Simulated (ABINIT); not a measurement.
# CdCl2 (P-4m2): G0W0 with ABINIT, start to end

Aim: the G0W0 gap of CdCl2 (P-4m2) on LDA, step by step.

Main program and level: ABINIT 10.8.3; LDA and many-body steps on it, plane waves.

Most raw output is cut from this account.

### 1. The starting structure

Symmetry: P-4m2, No. 115, tetragonal system. Conventional cell: a = 4.077 Å, b = 4.077 Å, c = 5.347 Å, α = 90.00°, β = 90.00°, γ = 90.00°. Nearest to Cd lie 4 Cl at 2.49 Å. Cl has 2 Cd at 2.49 Å nearest. Farther neighbours and most contacts between anions are not listed.

The cell and positions are those that the Materials Project relaxed with its own functionals (PBE, PBE+U or r2SCAN), kept fixed.

### 2. Ground state

This step: ABINIT 10.8.3; DFT, LDA, plane waves, norm-conserving pseudopotentials.

The ground-state density comes first.

Contents of run.abi:

```
acell 3*1.0 Angstrom
rprim 
  4.077075690000 0.000000000000 0.000000000000
  0.000000000000 4.077075690000 0.000000000000
  0.000000000000 0.000000000000 5.346555530000
ntypat 2
znucl 48 17
natom 3
typat 1 2 2
xred 
  0.500000000000 0.500000000000 0.500000000000
  0.000000000000 0.500000000000 0.231148640000
  0.500000000000 0.000000000000 0.768851360000
pp_dirpath "pseudos"
pseudos "Cd.upf, Cl.upf"
ecut 47
ngkpt 6 6 4
nshiftk 1
shiftk 0 0 0
kptopt 1
chksymbreak 0
nband 22
occopt 1
tolvrs 1e-10
nstep 60
prtwf 0
optforces 0
optstress 0
indata_prefix "in"
outdata_prefix "out"
tmpdata_prefix "tmp"
```

Run with:

```bash
> OMP_NUM_THREADS=1 mpirun -n 4 abinit run.abi > log
```

It took 77 s on 4 MPI ranks of Arm Neoverse V1, shared host; peak memory 0.45 GiB.

Numbers from this step:

```yaml
total_energy: -5665.0990 eV
gap: 2.710 eV
k_of_the_valence_top: 0, 0, 0
k_of_the_conduction_bottom: 0, 0, 0
least_direct_gap: 2.710 eV
```

The gap is direct, at Γ.

### 3. Bands along the symmetry lines

Levels along a band path, at the cheap level, show where the edges lie and whether the meshes to come will hold them.

Contents of run.abi:

```
acell 3*1.0 Angstrom
rprim 
  4.077075690000 0.000000000000 0.000000000000
  0.000000000000 4.077075690000 0.000000000000
  0.000000000000 0.000000000000 5.346555530000
ntypat 2
znucl 48 17
natom 3
typat 1 2 2
xred 
  0.500000000000 0.500000000000 0.500000000000
  0.000000000000 0.500000000000 0.231148640000
  0.500000000000 0.000000000000 0.768851360000
pp_dirpath "pseudos"
pseudos "Cd.upf, Cl.upf"
ecut 47
iscf -2
irdden 1
kptopt 0
nkpt 75
kpt 
  0.00000000 0.00000000 0.00000000
  0.00000000 0.06250000 0.00000000
  0.00000000 0.12500000 0.00000000
  0.00000000 0.18750000 0.00000000
  0.00000000 0.25000000 0.00000000
  0.00000000 0.31250000 0.00000000
  0.00000000 0.37500000 0.00000000
  0.00000000 0.43750000 0.00000000
  0.00000000 0.50000000 0.00000000
  0.06250000 0.50000000 0.00000000
  0.12500000 0.50000000 0.00000000
  0.18750000 0.50000000 0.00000000
  0.25000000 0.50000000 0.00000000
  0.31250000 0.50000000 0.00000000
  0.37500000 0.50000000 0.00000000
  0.43750000 0.50000000 0.00000000
  0.50000000 0.50000000 0.00000000
  0.43750000 0.43750000 0.00000000
  0.37500000 0.37500000 0.00000000
  0.31250000 0.31250000 0.00000000
  0.25000000 0.25000000 0.00000000
  0.18750000 0.18750000 0.00000000
  0.12500000 0.12500000 0.00000000
  0.06250000 0.06250000 0.00000000
  0.00000000 0.00000000 0.00000000
  0.00000000 0.00000000 0.06250000
  0.00000000 0.00000000 0.12500000
  0.00000000 0.00000000 0.18750000
  0.00000000 0.00000000 0.25000000
  0.00000000 0.00000000 0.31250000
  0.00000000 0.00000000 0.37500000
  0.00000000 0.00000000 0.43750000
  0.00000000 0.00000000 0.50000000
  0.00000000 0.06250000 0.50000000
  0.00000000 0.12500000 0.50000000
  0.00000000 0.18750000 0.50000000
  0.00000000 0.25000000 0.50000000
  0.00000000 0.31250000 0.50000000
  0.00000000 0.37500000 0.50000000
  0.00000000 0.43750000 0.50000000
  0.00000000 0.50000000 0.50000000
  0.06250000 0.50000000 0.50000000
  0.12500000 0.50000000 0.50000000
  0.18750000 0.50000000 0.50000000
  0.25000000 0.50000000 0.50000000
  0.31250000 0.50000000 0.50000000
  0.37500000 0.50000000 0.50000000
  0.43750000 0.50000000 0.50000000
  0.50000000 0.50000000 0.50000000
  0.43750000 0.43750000 0.50000000
  0.37500000 0.37500000 0.50000000
  0.31250000 0.31250000 0.50000000
  0.25000000 0.25000000 0.50000000
  0.18750000 0.18750000 0.50000000
  0.12500000 0.12500000 0.50000000
  0.06250000 0.06250000 0.50000000
  0.00000000 0.00000000 0.50000000
  0.00000000 0.50000000 0.00000000
  0.00000000 0.50000000 0.06250000
  0.00000000 0.50000000 0.12500000
  0.00000000 0.50000000 0.18750000
  0.00000000 0.50000000 0.25000000
  0.00000000 0.50000000 0.31250000
  0.00000000 0.50000000 0.37500000
  0.00000000 0.50000000 0.43750000
  0.00000000 0.50000000 0.50000000
  0.50000000 0.50000000 0.00000000
  0.50000000 0.50000000 0.06250000
  0.50000000 0.50000000 0.12500000
  0.50000000 0.50000000 0.18750000
  0.50000000 0.50000000 0.25000000
  0.50000000 0.50000000 0.31250000
  0.50000000 0.50000000 0.37500000
  0.50000000 0.50000000 0.43750000
  0.50000000 0.50000000 0.50000000
istwfk *1
nband 24
nbdbuf 2
tolwfr 1e-08
nstep 40
prtwf 0
prtvol 0
indata_prefix "in"
outdata_prefix "out"
tmpdata_prefix "tmp"
```

Elapsed: 84 s, on 4 MPI ranks; peak memory 0.55 GiB; 5.6 min of CPU time.

Numbers from this step:

```yaml
gap: 2.710 eV
k_of_the_valence_top: 0, 0, 0
k_of_the_conduction_bottom: 0, 0, 0
least_direct_gap: 2.710 eV
```

The gap is 2.710 eV, as in the run before at this level.

The electronic bands at the labelled points (eV, zero at the top of the highest filled band):

```csv
point,band 14,band 15,band 16,band 17,band 18,band 19,band 20,band 21
Γ,-1.34,-0.09,0.00,0.00,2.71,5.74,7.95,9.34
halfway,-1.15,-0.68,-0.43,-0.08,3.77,6.62,7.73,9.45
X,-1.07,-1.07,-0.90,-0.22,4.74,7.14,7.69,9.43
halfway,-1.37,-1.11,-1.09,-0.41,5.19,6.56,7.05,9.00
M,-1.30,-1.20,-1.20,-0.45,5.42,5.99,5.99,9.16
halfway,-1.53,-0.87,-0.64,-0.33,4.52,7.14,7.27,8.94
Γ,-1.34,-0.09,0.00,0.00,2.71,5.74,7.95,9.34
halfway,-1.22,-0.49,-0.14,-0.14,3.39,5.80,8.25,9.41
Z,-1.04,-0.85,-0.33,-0.33,4.19,5.62,8.94,9.37
halfway,-0.94,-0.53,-0.31,-0.28,4.23,6.64,7.95,9.02
R,-0.84,-0.42,-0.27,-0.22,4.03,7.10,8.27,8.58
halfway,-1.79,-0.80,-0.67,-0.40,5.13,7.49,7.70,9.14
A,-1.43,-1.43,-1.12,-0.71,5.92,7.35,7.35,9.80
halfway,-1.29,-1.05,-0.38,-0.22,4.87,7.57,7.84,8.06
Z,-1.04,-0.85,-0.33,-0.33,4.19,5.62,8.94,9.37
jump to X,-1.07,-1.07,-0.90,-0.22,4.74,7.14,7.69,9.43
halfway,-0.87,-0.73,-0.56,-0.22,4.37,7.15,7.96,8.94
R,-0.84,-0.42,-0.27,-0.22,4.03,7.10,8.27,8.58
jump to M,-1.30,-1.20,-1.20,-0.45,5.42,5.99,5.99,9.16
halfway,-1.32,-1.32,-1.23,-0.56,5.67,6.57,6.57,9.43
A,-1.43,-1.43,-1.12,-0.71,5.92,7.35,7.35,9.80
```

### 4. Empty states on the mesh, 2×2×2 mesh, 81 bands

The sums over transitions need many empty states on a uniform mesh; this step solves for them.

Contents of run.abi:

```
acell 3*1.0 Angstrom
rprim 
  4.077075690000 0.000000000000 0.000000000000
  0.000000000000 4.077075690000 0.000000000000
  0.000000000000 0.000000000000 5.346555530000
ntypat 2
znucl 48 17
natom 3
typat 1 2 2
xred 
  0.500000000000 0.500000000000 0.500000000000
  0.000000000000 0.500000000000 0.231148640000
  0.500000000000 0.000000000000 0.768851360000
pp_dirpath "pseudos"
pseudos "Cd.upf, Cl.upf"
ecut 47
ngkpt 2 2 2
nshiftk 1
shiftk 0 0 0
kptopt 1
chksymbreak 0
iscf -2
irdden 1
istwfk *1
nband 81
nbdbuf 6
tolwfr 1e-09
nstep 60
prtvol 0
indata_prefix "in"
outdata_prefix "out"
tmpdata_prefix "tmp"
```

Wall time 56 s (4 MPI ranks); peak memory 0.37 GiB.

Numbers from this step:

| Property | Result |
| --- | --- |
| gap | 2.710 eV |
| k of the valence top | 0, 0, 0 |
| k of the conduction bottom | 0, 0, 0 |
| least direct gap | 2.710 eV |
| k points computed | 6 |
| lowest point of the top converged band, above the valence top | 39.92 eV |

On this mesh the gap is 2.710 eV.

### 5. Screening, 2×2×2 mesh, 75 bands, screening to 106.1 eV

The RPA dielectric matrix is built and inverted for each q.

This step: RPA screening on LDA, plane waves, norm-conserving pseudopotentials.

Changes to run.abi since step 4:

```diff
@@ -21,10 +21,11 @@
 chksymbreak 0
-iscf -2
-irdden 1
 istwfk *1
-nband 81
-nbdbuf 6
-tolwfr 1e-09
-nstep 60
-prtvol 0
+occopt 1
+irdwfk 1
+optdriver 3
+nband 75
+ecuteps 3.9
+inclvkb 2
+awtr 1
+symchi 1
 indata_prefix "in"
```

Wall time 17 s (4 MPI ranks); peak memory 0.98 GiB.

This step gave:

```yaml
eps_infinity_with_local_fields_on_this_mesh_along_the_program_s_q_direction: 3.979
the_same_without_local_fields: 4.653
plasma_frequency: 22.97 eV
plane_waves_in_the_screening_matrix: 229
```

Local fields lower ε∞ by 14 %. On a Γ-centred mesh this coarse the value itself is usually too large, while a short band sum pulls it down.

### 6. Self-energy, 2×2×2 mesh, 75 bands, screening to 106.1 eV

The self-energy is evaluated for the states that the input lists, and the levels follow from it, in one-shot runs by the linearised quasiparticle equation.

This step: G0W0 on LDA, plane waves, norm-conserving pseudopotentials.

Changes to run.abi since step 5:

```diff
@@ -24,8 +24,15 @@
 irdwfk 1
-optdriver 3
+optdriver 4
 nband 75
+gwcalctyp 0
+ecutsigx 47
+symsigma 1
+nkptgw 1
+kptgw 
+  0.0000000000 0.0000000000 0.0000000000
+bdgw 
+  16 19
 ecuteps 3.9
-inclvkb 2
-awtr 1
-symchi 1
+irdscr 1
+ppmodel 1
 indata_prefix "in"
```

The job ended after 4.2 s (4 MPI ranks; peak memory 0.68 GiB).

Numbers from this step:

| Item | Value |
| --- | --- |
| G0W0 gap on the points computed | 5.162 eV |
| starting gap on the mesh | 2.710 eV |
| k of the valence top | 0, 0, 0 |
| k of the conduction bottom | 0, 0, 0 |
| Z at the valence top | 0.791 |
| Z at the conduction bottom | 0.831 |
| least direct G0W0 gap on the computed points | 5.162 eV |

The gap on the mesh goes from 2.71 eV to 5.16 eV, a correction of +2.45 eV.

Limits: finite bands, cutoff and mesh; d shell near the gap, gap tends to lie low; no spin-orbit coupling; coarse k mesh. v1 is the top filled band, c1 the lowest empty one. The levels before and after the correction (eV, zero at the valence-band top of each column):

```
           conduction bottom  valence top
Kohn-Sham               2.71         0.00
     G0W0               5.16         0.00
```

|  | level | energy (eV) |
| --- | --- | --- |
| Kohn-Sham | Γ v2-v1 | 0.000 |
| Kohn-Sham | Γ c1 | 2.710 |
| Kohn-Sham | Γ c2 | 5.741 |
| G0W0 | Γ v2-v1 | 0.000 |
| G0W0 | Γ c1 | 5.162 |
| G0W0 | Γ c2 | 8.052 |

### 7. Where the time went

Times are wall times on 4 MPI ranks of Arm Neoverse V1, shared host, good to a factor of about two.

| step | time | share | memory (GiB) |
| --- | --- | --- | --- |
| ground state | 77 s | 33 % | 0.45 |
| bands along the symmetry lines | 84 s | 35 % | 0.55 |
| empty states on the mesh | 56 s | 23 % | 0.37 |
| screening | 17 s | 7 % | 0.98 |
| self-energy | 4.2 s | 2 % | 0.68 |

### 8. What came out

| Property | Result |
| --- | --- |
| LDA gap | 2.71 eV, direct |
| G0W0 gap on the mesh | 5.16 eV |
| GW settings | 2×2×2 mesh, 75 bands, screening to 106.1 eV, Godby-Needs plasmon pole |
| known limits | not at the basis limit; d shell near the gap, gap tends to lie low; no spin-orbit coupling; coarse k mesh |

G0W0 moves the gap on the mesh from 2.71 eV to 5.16 eV (+2.45 eV), with Z of 0.79 and 0.83 at the edges. Local fields lower the RPA ε∞ on this mesh from 4.65 to 3.98; a Γ-centred mesh this coarse tends to raise both, most where the direct gap is narrow, while a short band sum lowers them. Only 1 of the mesh's irreducible points was corrected, so a valley elsewhere could overtake. Bands and cutoff are finite, so the gap is not at the basis limit. The miss can reach some tenths of an eV and take either sign; the mesh is an error of its own. In the G0W0 run levels were corrected at 1 k point alone, so a gap called «on the mesh» is the least over those, and an edge elsewhere would be missed. The 2×2×2 mesh is coarse for this cell, which bears on the long-range parts of exchange and screening. A d shell, filled or nearly so, lies near the gap. One-shot GW converges very slowly in bands there, not always from below, and on a semilocal start the gap tends to come out low; starts rich in exact exchange can overshoot instead. The many-body steps are scalar-relativistic: spin-orbit coupling is not in them.

[Paths, hosts, dates, memory and timing lines, banners, echoed tables and standing remarks are left out of the program output.]

[Logs are printed without paths, hosts, clocks, repeated set-up lines and the standing remarks that a program may print on its own settings, such as how far it seeks lower states.]

[Runs of the session that timed out or met a known fault of the program may be left out.]

[Hosts, paths, dates, database ids (printed as entryN), source tags and the programs' standing remarks are cut or masked in the printed files.]

[G0W0 gaps are taken among the corrected bands and points alone; a level outside them can change the order at an edge.]

[Where the unnamed code stands beside ABINIT at settings called matched, ABINIT's density can come from a denser mesh and the files from another edition; pairs whose starting gaps differed by over 0.03 eV were left out, so agreement reads better than it is.]
